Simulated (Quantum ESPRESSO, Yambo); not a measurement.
SiO2 (Quartz), treated twice.

Symmetry: P3_121, No. 152, trigonal system. Conventional cell: a = 4.916 Å, b = 4.916 Å, c = 5.409 Å, α = 90.00°, β = 90.00°, γ = 120.00°. Si has 4 O at 1.61 Å nearest. Nearest to O lie 2 Si at 1.61 Å. Farther neighbours and most contacts between anions are not listed.

```
Si O
1.0
     4.91580    0.00000    0.00000
    -2.45790    4.25721    0.00000
     0.00000    0.00000    5.40910
Si O
3 6
Direct
  0.53030 0.00000 0.33333
  0.00000 0.53030 0.66667
  0.46970 0.46970 0.00000
  0.14620 0.41420 0.88100
  0.58580 0.73200 0.21433
  0.26800 0.85380 0.54767
  0.41420 0.14620 0.11900
  0.73200 0.58580 0.78567
  0.85380 0.26800 0.45233
```

The cell and positions come from the Crystallography Open Database and are kept as given unless a step says otherwise.

The first (Yambo, G0W0 on LDA, norm-conserving files, 3×3×2 mesh, 190 bands, screening to 122.5 eV, Godby-Needs plasmon pole) moved the gap on the mesh from 5.80 eV to 8.76 eV.

**Question.** What gap does the second give (Yambo, evGW0 on LDA, norm-conserving files, 3×3×2 mesh, 190 bands, screening to 122.5 eV, Godby-Needs plasmon pole, carried to self-consistency)?

9.10 eV, that is +0.34 eV from the first. Updating the levels in G widens the gap a little.

The 3×3×2 mesh is coarse for this cell, which bears on the long-range parts of exchange and screening.

Wall times in the study that this comes from, which may hold more runs than are used here (LDA, SiO2, 9 atoms, cutoff 72 Ry), on shared hosts:

| program | run | k-mesh | bands | screening cutoff | frequencies | hardware | wall time |
| --- | --- | --- | --- | --- | --- | --- | --- |
| Quantum ESPRESSO's pw.x | SCF | 6×6×4 | – | – | – | 4 MPI ranks of Arm Neoverse V1 | 88 s |
| Quantum ESPRESSO's pw.x | states at fixed density | 3×3×2 | 190 | – | – | 4 MPI ranks of Arm Neoverse V1 | 35 s |

Each time is that of one step. Some steps read the files of earlier runs, which need not all be listed here.

[Paths, hosts, dates, memory and timing lines, banners, echoed tables and standing remarks are left out of the program output.]

[Logs are printed without paths, hosts, clocks, repeated set-up lines and the standing remarks that a program may print on its own settings, such as how far it seeks lower states.]

[Runs of the session that timed out or met a known fault of the program may be left out.]

[Hosts, paths, dates, database ids (printed as entryN), source tags and the programs' standing remarks are cut or masked in the printed files.]

[This study's Quantum ESPRESSO runs used version 7.5.]
